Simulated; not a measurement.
# Gap against volume in Na3P6N11 (P2_13) (80 atoms)

The cell holds 80 atoms: 12 Na, 24 P and 44 N. Its edges and angles: a = 10.192 Å, b = 10.223 Å, c = 10.228 Å, α = 90.0°, β = 90.1°, γ = 90.1°. It derives from Na3P6N11 (P2_13), repeated 1×1×1. The starting structure: Na3P6N11, space group P2_13, structure from the Crystallography Open Database, 1 x 1 x 1 conventional cells; every coordinate displaced by a Gaussian of 0.02 Å.

Calculated with an electronic-structure code: Kohn-Sham DFT, PBE, PAW (set soft_2), plane waves; cutoff 420 eV, Γ point, gaussian smearing of 0.025 eV. The relaxed cell was scaled evenly and the atoms were relaxed at each volume. The gap is that between the highest filled and the lowest empty Kohn-Sham level on the run's k-points.

```
volume (Å³/atom)  gap (eV)
          11.989               4.233
          12.522                   ?
          12.922               4.007
          13.321               3.887
          13.721               3.772
          14.121               3.681
```

Task: Fit a straight line in ln V to the rows given and interpolate to the withheld row.

**Working.**

A volume deformation potential makes the spacing linear in u = ln(V/V0), with V0 = 13.321 Å³ the relaxed volume; v is the spacing.

| u = ln(V/V0) | v (eV) |
| --- | --- |
| -0.105360 | 4.2327 |
| -0.0304582 | 4.0069 |
| 0 | 3.8866 |
| 0.0295589 | 3.772 |
| 0.0582687 | 3.6806 |

With n = 5: mean u = -0.00959823, mean v = 3.91576, Σ(u − ū)² = 0.015837, Σ(u − ū)(v − v̄) = -0.054121. Slope b = -0.054121 / 0.015837 = -3.4174; intercept a = v̄ − b ū = 3.8830.

At the withheld volume u = -0.06188, and v = a + b u.

Prediction at 12.522: 4.094 eV. The run gave 4.077 eV, so the fit is high by 0.017 eV (0.42 % of the value).

The slope, -3.42 eV, says that the spacing narrows on expansion. Among the rows given, the largest miss of the fit is at 12.922, by 0.020 eV (3.6 % of the range of the table).

Limits: The table spans 16 % in volume, wide for a linear law. Semilocal functionals tend to put gaps under measured ones. Only the Γ point is sampled. Atoms move by up to 1.3 Å in these relaxations, so the structure changes along the series. The mesh needn't hold the band edges.

Wall times in the study that this comes from, which may hold more runs than are used here (PBE, Na3P6N11, 80 atoms, k-mesh 1×1×1, cutoff 420 eV), all on 4 threads of AMD EPYC 9R14 (Zen 4), shared host:

| run | runs | wall time |
| --- | --- | --- |
| SCF and DOS | 1 | 9.9 s |
| relaxation of atoms | 5 | 31 s to 1.7 min each |

[Logs are printed without paths, hosts, clocks, repeated set-up lines and the standing remarks that a program may print on its own settings, such as how far it seeks lower states.]

[Hosts, paths, dates, database ids (printed as entryN), source tags and the programs' standing remarks are cut or masked in the printed files.]
